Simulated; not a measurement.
## VSe2 (P-3m1): Migdal–Eliashberg transition temperature

What Tc do the phonons of VSe2 (P-3m1) give, and how does it depend on μ*? The cell shown first is a relaxed one, from steps not shown here.

Calculated with an electronic-structure code; DFT PBEsol, scalar-relativistic, plane waves, PAW.

## (1) The cell after earlier relaxation steps

The structure is trigonal, space group P-3m1 (No. 164). Conventional cell: a = 3.274 Å, b = 3.274 Å, c = 6.150 Å, α = 90.00°, β = 90.00°, γ = 120.00°. Nearest to V lie 6 Se at 2.46 Å. Se has 3 V at 2.46 Å nearest. Farther neighbours and most contacts between anions are not listed.

Coordinates:

```cif
data_structure
_symmetry_space_group_name_H-M 'P-3m1'
_symmetry_Int_Tables_number 164
_cell_length_a 3.2744
_cell_length_b 3.2744
_cell_length_c 6.1501
_cell_angle_alpha 90.000
_cell_angle_beta 90.000
_cell_angle_gamma 120.000
_cell_volume 57.10
loop_
_atom_site_label
_atom_site_type_symbol
_atom_site_symmetry_multiplicity
_atom_site_Wyckoff_symbol
_atom_site_fract_x
_atom_site_fract_y
_atom_site_fract_z
_atom_site_occupancy
V1 V 1 a 0.00000 0.00000 0.00000 1
Se1 Se 2 d 0.33333 0.66667 0.25538 1
```

## (2) Electron–phonon run: q 3×3×1, k 9×9×4, scattering 12×12×8

The run that gives the couplings also evaluates McMillan's and Allen and Dynes's formulas and, where asked, the Eliashberg equations, over a range of μ*.

The input, input.yaml:

```yaml
crystal:
  lattice:
    - [3.2743719108, 0.0, 0.0]
    - [-1.6371859554, 2.8356892562, 0.0]
    - [0.0, 0.0, 6.1500893874]
  atoms:
    - { symbol: V, position: [0.0, 0.0, 0.0] }
    - { symbol: Se, position: [0.3333333333, 0.6666666667, 0.2553785489] }
    - { symbol: Se, position: [0.6666666667, 0.3333333333, 0.7446214511] }
kpoints:
  mp_grid: { grid: [9, 9, 4] }
hamiltonian:
  xc: pbesol
scf:
  occupations: { method: methfessel_paxton, width: 0.2 }
output:
  eigenvalues: true
phonons:
  method: dfpt
  qmesh: [3, 3, 1]
  temperatures: { t_max: 1000, t_step: 50 }
  qpath:
    path:
      - [[0.0, 0.0, 0.0], [0.5, 0.0, 0.0], [0.33333333, 0.33333333, 0.0], [0.0, 0.0, 0.0], [0.0, 0.0, 0.5], [0.5, 0.0, 0.5], [0.33333333, 0.33333333, 0.5], [0.0, 0.0, 0.5]]
      - [[0.5, 0.0, 0.5], [0.5, 0.0, 0.0]]
      - [[0.33333333, 0.33333333, 0.5], [0.33333333, 0.33333333, 0.0]]
    npoints: 10
  electrical_resistivity:
    mesh: [12, 12, 8]
    temperatures: [20.0, 50.0, 80.0, 100.0, 150.0, 200.0, 273.0, 300.0, 400.0, 500.0, 600.0, 800.0]
  superconductivity: { mesh: [12, 12, 8] }
```

Run with:

```console
$ dft run input.yaml --threads 8 --pin off --max-ram 16384MiB --backend cpu --events-out ev --progress --plain --runs-dir out
```

Numbers of over 12 decimals in the logs are rounded to 6 here.

The log of the run:

```text
Engine: dft, aarch64-unknown-linux-gnu
Pseudopotentials: kind: paw
Pseudopotential: V, paw, valence charge 13, recommended cutoff 420 eV (normal), V.paw
Pseudopotential: Se, paw, valence charge 16, recommended cutoff 420 eV (normal), Se.paw
Functional definition: PBEsol
  exchange = pbesol_x
  correlation = pbesol_c
Crystal: 3 atoms, lattice volume = 57.104 Å³
Basis set: ecut = 420 eV, 1149 PW (Γ), exchange–correlation on 48×48×90 points (8 copies of the dense FFT grid, shifted against one another)
Bands: 27, of which v1, the nominal top of the filled ones, is band 23 counted from 1 (22 counted from 0)
Symmetry: 12 space group operations
k-points: 43 of 324
Non-local potential: V, projectors of the file, l = 0: 3, l = 1: 2, l = 2: 3, l = 3: 1
Non-local potential: Se, projectors of the file, l = 0: 2, l = 1: 2, l = 2: 3, l = 3: 1
PAW form: soft (Blöchl's): semilocal exchange-correlation on the pseudo side does not see the compensation charge
PAW frozen core: V, regenerated for the run's functional, and the local potential with it (the file was generated under x = pbe(κ = 0.804, μ = 0.219515), c = pbe(β = 0.066725))
PAW frozen core: Se, regenerated for the run's functional, and the local potential with it (the file was generated under x = pbe(κ = 0.804, μ = 0.219515), c = pbe(β = 0.066725))
PAW one-centre angular grid: V, 590 points (default); XC on 64 Gauss nodes
PAW one-centre angular grid: Se, 590 points (default); XC on 64 Gauss nodes
Initial density: superposition of atomic densities (neutral atoms: chi_scale 0, normalization atom), corrected by the library's trained network
Initial wavefunctions: pseudopotential atomic-orbital guess
Functional: x = pbesol(κ = 0.804, μ = 0.123457), c = pbesol(β = 0.046)
SCF iter   1: F=—  HF=-13735.883284 eV  |F-HF|=—  |Δ(HF+E_count)|=         —  Δρ=6.71e-3  dr2=2.63e-2  ethr=1.77e-3  ⟨swp⟩=4.5  Hψ=4024  notcnv=0
preconditioner: auto → LDOS  [metal: Δε(μ)=0.097 eV  Ē_g=7.227 eV  σ=0.200 eV  W_gap=0.40  n_scr=22 (ndim 8)  ℏωp=20.3 eV  f_vac=0.028  D(μ)=2.49/eV (n_scr^D=22)  β→1.0]
SCF iter   2: F=—  HF=-13735.881334 eV  |F-HF|=—  |Δ(HF+E_count)|=   1.95e-3  S|Δr|=    0.00e0  Δρ=4.02e-3  dr2=8.82e-3  ethr=5.84e-5  ⟨swp⟩=2.0  Hψ=2365  notcnv=0
SCF iter   3: F=—  HF=-13735.879824 eV  |F-HF|=—  |Δ(HF+E_count)|=   1.51e-3  S|Δr|=    0.00e0  Δρ=4.53e-4  dr2=1.13e-4  ethr=1.96e-5  ⟨swp⟩=2.9  Hψ=2211  notcnv=0
SCF iter   4: F=—  HF=-13735.879797 eV  |F-HF|=—  |Δ(HF+E_count)|=   2.70e-5  S|Δr|=    0.00e0  Δρ=1.37e-4  dr2=1.82e-5  ethr=2.51e-7  ⟨swp⟩=2.0  Hψ=2137  notcnv=0
SCF iter   5: F=—  HF=-13735.879792 eV  |F-HF|=—  |Δ(HF+E_count)|=   4.81e-6  S|Δr|=    0.00e0  Δρ=2.65e-5  dr2=1.67e-7  ethr=4.05e-8  ⟨swp⟩=2.0  Hψ=1461  notcnv=0
SCF iter   6: F=—  HF=-13735.879794 eV  |F-HF|=—  |Δ(HF+E_count)|=   1.86e-6  S|Δr|=    0.00e0  Δρ=1.06e-5  dr2=3.83e-8  ethr=3.71e-10  ⟨swp⟩=2.0  Hψ=2090  notcnv=0
SCF iter   7: F=—  HF=-13735.879794 eV  |F-HF|=—  |Δ(HF+E_count)|=   1.25e-8  S|Δr|=    0.00e0  Δρ=1.71e-6  dr2=6.99e-10  ethr=8.51e-11  ⟨swp⟩=3.0  Hψ=2077  notcnv=0
SCF iter   8: F=—  HF=-13735.879794 eV  |F-HF|=—  |Δ(HF+E_count)|=  3.33e-10  S|Δr|=    0.00e0  Δρ=3.74e-7  dr2=7.21e-11  ethr=1.55e-12  ⟨swp⟩=3.0  Hψ=2208  notcnv=0
SCF iter   9: F=—  HF=-13735.879794 eV  |F-HF|=—  |Δ(HF+E_count)|=  2.00e-11  S|Δr|=    0.00e0  Δρ=1.01e-7  dr2=1.07e-11  ethr=1.00e-12  ⟨swp⟩=5.6  Hψ=5176  notcnv=0
SCF iter  10: F=-13735.879794 eV  HF=-13735.879794 eV  |F-HF|=3.64e-12  |Δ(HF+E_count)|=  1.82e-12  S|Δr|=    0.00e0  Δρ=4.39e-8  dr2=1.74e-12  ethr=1.00e-12  ⟨swp⟩=4.7  Hψ=4288  notcnv=0
SCF 1 converged in 10 iterations: F = -13735.879794 eV  dr2 = 1.74e-12
  greatest PAW one-centre occupation: 1.000 electrons in one spin orbital (limit 2), on the Se atom at site 2 (counted from 0), in its partial waves of l = 2
phonons: the bands overlap, so this run is a metal and interpolates without the dipole-dipole term. If the crystal is really an insulator or semiconductor, its LO-TO splitting is missing
NSCF: frozen V_eff on 43 k-points
NSCF: frozen V_eff on 95 k-points
DFPT response loops at q = (0, 0, 0) (fractional): preconditioner auto → Kerker (q_TF=auto, 2.622 Å⁻¹) (partly filled bands, converged f_vac=0.025); β = 1.00, the filter's whole step (`scf.mixing.beta` (0.50) is not read by the response loops under this deck's `scf.mixing.preconditioner`; to damp them name `kerker` or `kerker_dos`, under which they read `scf.mixing.beta`, and type it under 1.00, their step now; both keys bind the ground state too); Broyden in place of MSR1
NSCF: frozen V_eff on 360 k-points
DFPT response loops at q = (0, 0.333333, 0) (fractional): mixed as the last ones told, above
NSCF: frozen V_eff on 342 k-points
DFPT response loops at q = (0.333333, 0.333333, 0) (fractional): mixed as the last ones told, above
SCF iter   1: F=—  HF=-13735.883284 eV  |F-HF|=—  |Δ(HF+E_count)|=         —  Δρ=6.71e-3  dr2=2.63e-2  ethr=1.77e-3  ⟨swp⟩=4.5  Hψ=4024  notcnv=0
SCF iter   2: F=—  HF=-13735.881334 eV  |F-HF|=—  |Δ(HF+E_count)|=   1.95e-3  S|Δr|=    0.00e0  Δρ=4.02e-3  dr2=8.82e-3  ethr=5.84e-5  ⟨swp⟩=2.0  Hψ=2365  notcnv=0
SCF iter   3: F=—  HF=-13735.879824 eV  |F-HF|=—  |Δ(HF+E_count)|=   1.51e-3  S|Δr|=    0.00e0  Δρ=4.53e-4  dr2=1.13e-4  ethr=1.96e-5  ⟨swp⟩=2.9  Hψ=2211  notcnv=0
SCF iter   4: F=—  HF=-13735.879797 eV  |F-HF|=—  |Δ(HF+E_count)|=   2.70e-5  S|Δr|=    0.00e0  Δρ=1.37e-4  dr2=1.82e-5  ethr=2.51e-7  ⟨swp⟩=2.0  Hψ=2137  notcnv=0
SCF iter   5: F=—  HF=-13735.879792 eV  |F-HF|=—  |Δ(HF+E_count)|=   4.81e-6  S|Δr|=    0.00e0  Δρ=2.65e-5  dr2=1.67e-7  ethr=4.05e-8  ⟨swp⟩=2.0  Hψ=1461  notcnv=0
SCF iter   6: F=—  HF=-13735.879794 eV  |F-HF|=—  |Δ(HF+E_count)|=   1.86e-6  S|Δr|=    0.00e0  Δρ=1.06e-5  dr2=3.83e-8  ethr=3.71e-10  ⟨swp⟩=2.0  Hψ=2090  notcnv=0
SCF iter   7: F=—  HF=-13735.879794 eV  |F-HF|=—  |Δ(HF+E_count)|=   1.25e-8  S|Δr|=    0.00e0  Δρ=1.71e-6  dr2=6.99e-10  ethr=8.51e-11  ⟨swp⟩=3.0  Hψ=2077  notcnv=0
SCF iter   8: F=—  HF=-13735.879794 eV  |F-HF|=—  |Δ(HF+E_count)|=  3.33e-10  S|Δr|=    0.00e0  Δρ=3.74e-7  dr2=7.21e-11  ethr=1.55e-12  ⟨swp⟩=3.0  Hψ=2208  notcnv=0
SCF iter   9: F=—  HF=-13735.879794 eV  |F-HF|=—  |Δ(HF+E_count)|=  2.00e-11  S|Δr|=    0.00e0  Δρ=1.01e-7  dr2=1.07e-11  ethr=1.00e-12  ⟨swp⟩=3.0  Hψ=3133  notcnv=0
SCF iter  10: F=-13735.879794 eV  HF=-13735.879794 eV  |F-HF|=1.82e-12  |Δ(HF+E_count)|=  1.82e-12  S|Δr|=    0.00e0  Δρ=4.34e-8  dr2=1.76e-12  ethr=1.00e-12  ⟨swp⟩=2.0  Hψ=2257  notcnv=0
SCF 2 converged in 10 iterations: F = -13735.879794 eV  dr2 = 1.76e-12
NSCF: frozen V_eff on 131 k-points
SCF converged after 10 iterations
[...]
mean free path at 50 K (of a tensor a third of its trace): 17.4 nm by what each carries, 12.1 by the Fermi surface alone
  Hall coefficient in a weak field at 50 K (a third of the trace): 2.656e-10 m³/C (as a tensor it moves by 20.9 % between the two finest meshes); by each state's relaxation time: 2.673e-10 m³/C; by a constant relaxation time: 1.486e-10 m³/C
  mean free path at 80 K (of a tensor a third of its trace): 6.96 nm by what each carries, 5.37 by the Fermi surface alone
  Hall coefficient in a weak field at 80 K (a third of the trace): 2.697e-10 m³/C (as a tensor it moves by 25.4 % between the two finest meshes); by each state's relaxation time: 2.452e-10 m³/C; by a constant relaxation time: 1.482e-10 m³/C
  mean free path at 100 K (of a tensor a third of its trace): 4.80 nm by what each carries, 3.83 by the Fermi surface alone
  Hall coefficient in a weak field at 100 K (a third of the trace): 2.662e-10 m³/C (as a tensor it moves by 25.3 % between the two finest meshes); by each state's relaxation time: 2.373e-10 m³/C; by a constant relaxation time: 1.480e-10 m³/C
  mean free path at 150 K (of a tensor a third of its trace): 2.67 nm by what each carries, 2.22 by the Fermi surface alone
  Hall coefficient in a weak field at 150 K (a third of the trace): 2.601e-10 m³/C (as a tensor it moves by 25.1 % between the two finest meshes); by each state's relaxation time: 2.272e-10 m³/C; by a constant relaxation time: 1.478e-10 m³/C
  mean free path at 200 K (of a tensor a third of its trace): 1.85 nm by what each carries, 1.56 by the Fermi surface alone
  Hall coefficient in a weak field at 200 K (a third of the trace): 2.576e-10 m³/C (as a tensor it moves by 25.4 % between the two finest meshes); by each state's relaxation time: 2.234e-10 m³/C; by a constant relaxation time: 1.476e-10 m³/C
  mean free path at 273 K (of a tensor a third of its trace): 1.30 nm by what each carries, 1.09 by the Fermi surface alone
  Hall coefficient in a weak field at 273 K (a third of the trace): 2.572e-10 m³/C (as a tensor it moves by 26.2 % between the two finest meshes); by each state's relaxation time: 2.220e-10 m³/C; by a constant relaxation time: 1.476e-10 m³/C
  mean free path at 300 K (of a tensor a third of its trace): 1.17 nm by what each carries, 0.984 by the Fermi surface alone
  Hall coefficient in a weak field at 300 K (a third of the trace): 2.578e-10 m³/C (as a tensor it moves by 26.6 % between the two finest meshes); by each state's relaxation time: 2.222e-10 m³/C; by a constant relaxation time: 1.476e-10 m³/C
  mean free path at 400 K (of a tensor a third of its trace): 0.861 nm by what each carries, 0.717 by the Fermi surface alone
  Hall coefficient in a weak field at 400 K (a third of the trace): 2.619e-10 m³/C (as a tensor it moves by 28.3 % between the two finest meshes); by each state's relaxation time: 2.253e-10 m³/C; by a constant relaxation time: 1.480e-10 m³/C
  mean free path at 500 K (of a tensor a third of its trace): 0.686 nm by what each carries, 0.562 by the Fermi surface alone
  Hall coefficient in a weak field at 500 K (a third of the trace): 2.689e-10 m³/C (as a tensor it moves by 30.0 % between the two finest meshes); by each state's relaxation time: 2.310e-10 m³/C; by a constant relaxation time: 1.488e-10 m³/C
  mean free path at 600 K (of a tensor a third of its trace): 0.572 nm by what each carries, 0.461 by the Fermi surface alone
  Hall coefficient in a weak field at 600 K (a third of the trace): 2.779e-10 m³/C (as a tensor it moves by 31.5 % between the two finest meshes); by each state's relaxation time: 2.383e-10 m³/C; by a constant relaxation time: 1.498e-10 m³/C
  mean free path at 800 K (of a tensor a third of its trace): 0.435 nm by what each carries, 0.336 by the Fermi surface alone
  Hall coefficient in a weak field at 800 K (a third of the trace): 2.999e-10 m³/C (as a tensor it moves by 32.3 % between the two finest meshes); by each state's relaxation time: 2.557e-10 m³/C; by a constant relaxation time: 1.524e-10 m³/C
  the resistivity times a path that all electrons share, by the Fermi surface of the deck's mesh alone (a third of the trace): 1.597e-15 Ω·m²
  not converged in the mesh (λ; λ_tr; the resistivity at 20 K by 579.24 %; the resistivity at 50 K by 258.39 %; the resistivity at 80 K by 203.47 %; the resistivity at 100 K by 185.97 %; the resistivity at 150 K by 165.65 %; the resistivity at 200 K by 157.68 %; the resistivity at 273 K by 151.62 %; the resistivity at 300 K by 149.82 %; the resistivity at 400 K by 143.64 %; the resistivity at 500 K by 138.55 %; the r [...]
  vibrations of 9 cells: unjudged by the run; compare a larger repeat
  the changes of the potential over all sites missed a rigid shift's by 0.00 % (the site terms' by 0.03 %)
  between the force constants' wavevectors the phonons are obtained by Fourier interpolation alone: along a vector of fewer than three repeats the shortest translation of the supercell is 6.150 Å, and under 7.500 Å the phonon self-energy is left out by default: enlarge phonons.supercell (under dfpt, phonons.qmesh)
--- Superconductivity: potentials and phonons of a 3×3×1 supercell ---
           mesh         λ    ħω_log (meV)  μ* declared at (meV)
        12×12×8    1.3401           8.976               14.568
          6×6×4    1.7240           4.844               11.503
  λ by the species' shares of the modes' patterns: V 0.6338, Se 0.7063
  with the Fermi level up to 46.1 meV (the hardest mode) off, states and modes as they are: density of states 1.1884 to 1.2705 /eV of one spin and cell, λ 1.2743 to 1.3712
  transition temperature on the deck's mesh (K), isotropic and anisotropic, restricted to the Fermi surface (FSR) and over the full bandwidth (FBW), and the last with the density of states resolved in a narrower window:
        μ*   McMillan   Allen–Dynes      iso. FSR      iso. FBW    aniso. FSR    aniso. FBW  narrow window
      0.08     11.299        12.871        12.835        12.774        13.779        13.729         13.711
      0.10     10.592        11.915        11.658        11.602        12.676        12.634         12.618
      0.12      9.889        11.005        10.546        10.494        11.639        11.604         11.592
      0.13      9.538        10.564        10.014         9.964        11.145        11.114         11.103
      0.14      9.189        10.133         9.498         9.449        10.667        10.639         10.630
      0.16      8.495         9.293         8.514         8.467         9.759         9.736          9.732
      0.20      7.133         7.702         6.736         6.693         8.128         8.112          8.119
  isotope coefficients −∂ln Tc/∂ln M under μ* = 0.13, the force constants as they are, of the isotropic transitions restricted to the Fermi surface and over the full bandwidth: V 0.298 and 0.297, Se 0.158 and 0.158
  gaps at the Fermi level over the full bandwidth under μ* = 0.1, 3.158 K: 1.224 to 3.297 meV
  gaps at the Fermi level over the full bandwidth under μ* = 0.13, 2.778 K: 0.955 to 2.866 meV
  gaps at the Fermi level over the full bandwidth under μ* = 0.16, 2.434 K: 0.725 to 2.476 meV
  not converged in the mesh (λ, the transition temperature): between neighbouring meshes, the two finest first, λ moves by 28.65 % and the anisotropic transition temperature over the full bandwidth at μ* = 0.13 by 15.17 %; converged means that the two finest part by at most 2.00 % and 5.00 %
  vibrations of 9 cells: unjudged by the run; compare a larger repeat
  the changes of the potential over all sites missed a rigid shift's by 0.00 % (the site terms' by 0.03 %)
  between the force constants' wavevectors the phonons are obtained by Fourier interpolation alone: along a vector of fewer than three repeats the shortest translation of the supercell is 6.150 Å, and under 7.500 Å the phonon self-energy is left out by default: enlarge phonons.supercell (under dfpt, phonons.qmesh)
[key lines of the parts left out:]
Free energy (F): -13735.879794 eV
Fermi energy:    11.475853 eV
```

It took 68 s on 8 threads of Arm Neoverse V2, shared host; peak memory 1.1 GiB; 8.2 min of CPU time.

In the SCF lines HF is the Harris–Foulkes energy and dr2 the Hartree energy of the density residual, in eV; the loop may stop once dr2 is under the threshold and the program's other checks hold. Hψ counts applications of the Hamiltonian.

This step gave:

| Quantity | Value |
| --- | --- |
| volume per atom | 19.03 Å³ |
| metallic on mesh | yes |
| gap on the k-mesh | 0 eV |
| zero point energy | 0.09545 eV/cell |
| share of imaginary modes in the plain interpolation between solved wavevectors | 0 |
| highest frequency, solved or plainly interpolated | 371.9 cm⁻¹ |
| Debye temperature (second moment) | 345 K |
| resistivity at 300 K | 155.2 μΩ cm, mean of the axes |
| coupling constant λ | 1.34 |
| density of states at the Fermi level | 1.257 states/eV a spin and cell |
| log mean phonon energy ħω_log | 8.976 meV |
| transport coupling constant λ_tr | 2.067, 2.067, 1.29 (xx, yy, zz) |
| Drude plasma energy | 4.185, 4.185, 2.339 eV (xx, yy, zz) |
| resistivity times mean free path | 10.62, 10.62, 26.69 × 10⁻¹⁶ Ω m² (xx, yy, zz) |
| second-moment phonon energy ħω₂ | 14.57 meV |

Transition temperatures:

```tsv
μ*	McMillan Tc (K)	Allen–Dynes Tc (K)	isotropic Fermi-surface Tc (K)	isotropic full bandwidth Tc (K)	anisotropic Fermi-surface Tc (K)	anisotropic full bandwidth Tc (K)	anisotropic narrow window Tc (K)
0.08	11.3	12.9	12.8	12.8	13.8	13.7	13.7
0.1	10.6	11.9	11.7	11.6	12.7	12.6	12.6
0.12	9.89	11	10.5	10.5	11.6	11.6	11.6
0.13	9.54	10.6	10	9.96	11.1	11.1	11.1
0.14	9.19	10.1	9.5	9.45	10.7	10.6	10.6
0.16	8.5	9.29	8.51	8.47	9.76	9.74	9.73
0.2	7.13	7.7	6.74	6.69	8.13	8.11	8.12
```

(Continued in part 2 of 2.)

[Logs are printed without paths, hosts, clocks, repeated set-up lines and the standing remarks that a program may print on its own settings, such as how far it seeks lower states.]

[Hosts, paths, dates, database ids (printed as entryN), source tags and the programs' standing remarks are cut or masked in the printed files.]
